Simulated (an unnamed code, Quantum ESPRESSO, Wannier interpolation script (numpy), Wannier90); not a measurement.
# SnAs: intrinsic spin Hall effect

How well does SnAs turn a charge current into a spin current?

Main program and level: unnamed code; PBE, plane waves, spinors with spin–orbit coupling; Wannier interpolation.

Most raw output is cut from this account.

The database entry behind the starting cell differs from later determinations by our own check (an axis about 0.7 % short against later determinations), so it need not match the best structure at ambient conditions.

## 1. Set-up

Symmetry: Fm-3m, No. 225, cubic system. The conventional cell has a = 5.681 Å, b = 5.681 Å, c = 5.681 Å, α = 90.00°, β = 90.00°, γ = 90.00°. Sn has 6 As at 2.84 Å nearest. Nearest to As lie 6 Sn at 2.84 Å. Farther neighbours are not listed.

The cell is taken from the Crystallography Open Database. 

## 2. The state with spin–orbit coupling

A spin Hall current needs spin–orbit coupling here, so the states are spinors from the start. The run fixes the density and the energy scale for the windows of the Wannier step. A path through the zone is solved too, as a test for the model.

Contents of input.yaml:

```yaml
crystal:
  lattice:
    - [0.0, 2.8405, 2.8405]
    - [2.8405, 0.0, 2.8405]
    - [2.8405, 2.8405, 0.0]
  atoms:
    - { symbol: Sn, position: [0.0, 0.0, 0.0] }
    - { symbol: As, position: [0.5, 0.5, 0.5] }
kpoints:
  mp_grid: { grid: [6, 6, 6] }
  band_path:
    path:
      - [0.0, 0.0, 0.0]
      - [0.5, 0.0, 0.5]
      - [0.625, 0.25, 0.625]
      - [0.375, 0.375, 0.75]
      - [0.0, 0.0, 0.0]
      - [0.5, 0.5, 0.5]
    npoints: 15
scf:
  occupations: { method: fermi_dirac, width: 0.05 }
  n_extra_bands: 9
  max_iter: 120
hamiltonian:
  xc: pbe
  pseudopotentials: { kind: nc_fr }
magnetization:
  noncollinear: true
  spin_orbit: true
basis:
  ecutwfc: 910.0
output:
  write_bands: true
  eigenvalues: true
checkpoint:
  write: ck
```

The run is started by

```
dft run input.yaml --threads 2 --pin off --max-ram 6144MiB --backend cpu --events-out ev --progress --plain --runs-dir out
```

It took 26 s on 2 threads of Arm Neoverse V1, shared host; peak memory 0.62 GiB.

Numbers from this step:

```yaml
fermi_energy: 11.49 eV
```

The run, held to time reversal, converged; its Fermi energy lies at 11.49 eV on this program's zero.

The cutoff lies under the one recommended for these potentials, to save time; total energies need not be converged at it.

## 3. The Wannier set

The dense sums are done on a tight-binding model made from this coarse mesh. The frozen window covers the Fermi energy, where the model has to be best; the outer window reaches high to give the trial orbitals states to project on.

Trial orbitals: Sn 5s, Sn 5p, As 4s and As 4p (16 spinor functions). The windows are counted from the Fermi energy of the run before: outer to 13.3 eV above it, frozen to 2.5 eV.

input.yaml, the sections that differ from step 2:

```yaml
kpoints:
  mp_grid: { grid: [6, 6, 6] }
checkpoint:
  read: ck
  post_process_only: true
output:
  wannier:
    kmesh: [4, 4, 4]
    projections:
      - { species: Sn, l: s, shell: 5 }
      - { species: Sn, l: p, shell: 5 }
      - { species: As, l: s, shell: 4 }
      - { species: As, l: p, shell: 4 }
    seedname: w
    disentanglement: { window: [-1.74, 24.75], frozen_window: [-1.74, 13.94] }
# crystal, scf, hamiltonian, magnetization, basis: as in step 2
```

Elapsed: 38 s, on 2 threads; peak memory 0.68 GiB; 75 s of CPU time.

The run warns that some states missed the solver's threshold; the test on the path below shows whether that reached the model.

The run wrote the overlaps, projections and energies for the next step.

## 4. Sums over the zone

Now the model is summed over the zone. Several meshes show the convergence; the finer ones use the symmetry of the state to skip equivalent points.

A script picks the subspace from the projections, lowers the spread by a short descent, and takes spin and orbital operators from the orthonormalised projections. Pairs of states closer than 0.02 eV are damped in the spin and orbital sums (the key broadening serves the optics alone). Meshes are rounded to multiples of the Wannier mesh, and the results are averaged over the point group, which imposes its zeros and equalities. The tops of the windows are set anew from the energies on the Wannier mesh. 

Contents of berry.in:

```
seed = w
model = projections
fermi_energy = 11.48543
temperature = 300
threads = 2
electrons = 9
meshes = 28 28 28  64 64 64  96 96 96
reduce_mesh = true
outer_window = -1.74 23.01
frozen_window = -1.74 14.19
subspace_iterations = 15
spread_steps = 150
start = atomic
broadening = 0.1
bands_file = bands.tsv
path = 0 0 0  0.5 0 0.5  0.625 0.25 0.625  0.375 0.375 0.75  0 0 0  0.5 0.5 0.5
check_window = 1.5
```

The run is started by

```
python berry.py berry.in
```

Elapsed: 20 s, on 2 threads; peak memory 0.15 GiB.

The model's Fermi energy had to move by over 0.25 eV to hold the electrons, so its sums are not taken as properties.

This step gave:

* least singular value of the projections: 0.4280
* miss along the path near the Fermi energy, r.m.s.: 0.02354 eV
* miss along the path near the Fermi energy, largest: 0.07505 eV

## 5. What came out

| Item | Value |
| --- | --- |
| Hall conductivities | none obtained |

**Reading.** No Hall value is taken from this chain: the model's Fermi energy moved too far, as told above.

[Logs and program files are shortened in this print: banners, set-up blocks, solver, clock and traceback lines can be left out without a mark of their own.]

[Logs are printed without paths, hosts, clocks, repeated set-up lines and the standing remarks that a program may print on its own settings, such as how far it seeks lower states.]

[Hosts, paths, dates, database ids (printed as entryN), source tags and the programs' standing remarks are cut or masked in the printed files.]

[Where a cell is said to come from a database of computed structures, the database is the Materials Project.]

[Lattice constants of own cells that a recipe calls measured were typed without a cited source.]

[This study's Quantum ESPRESSO runs used version 7.5.]
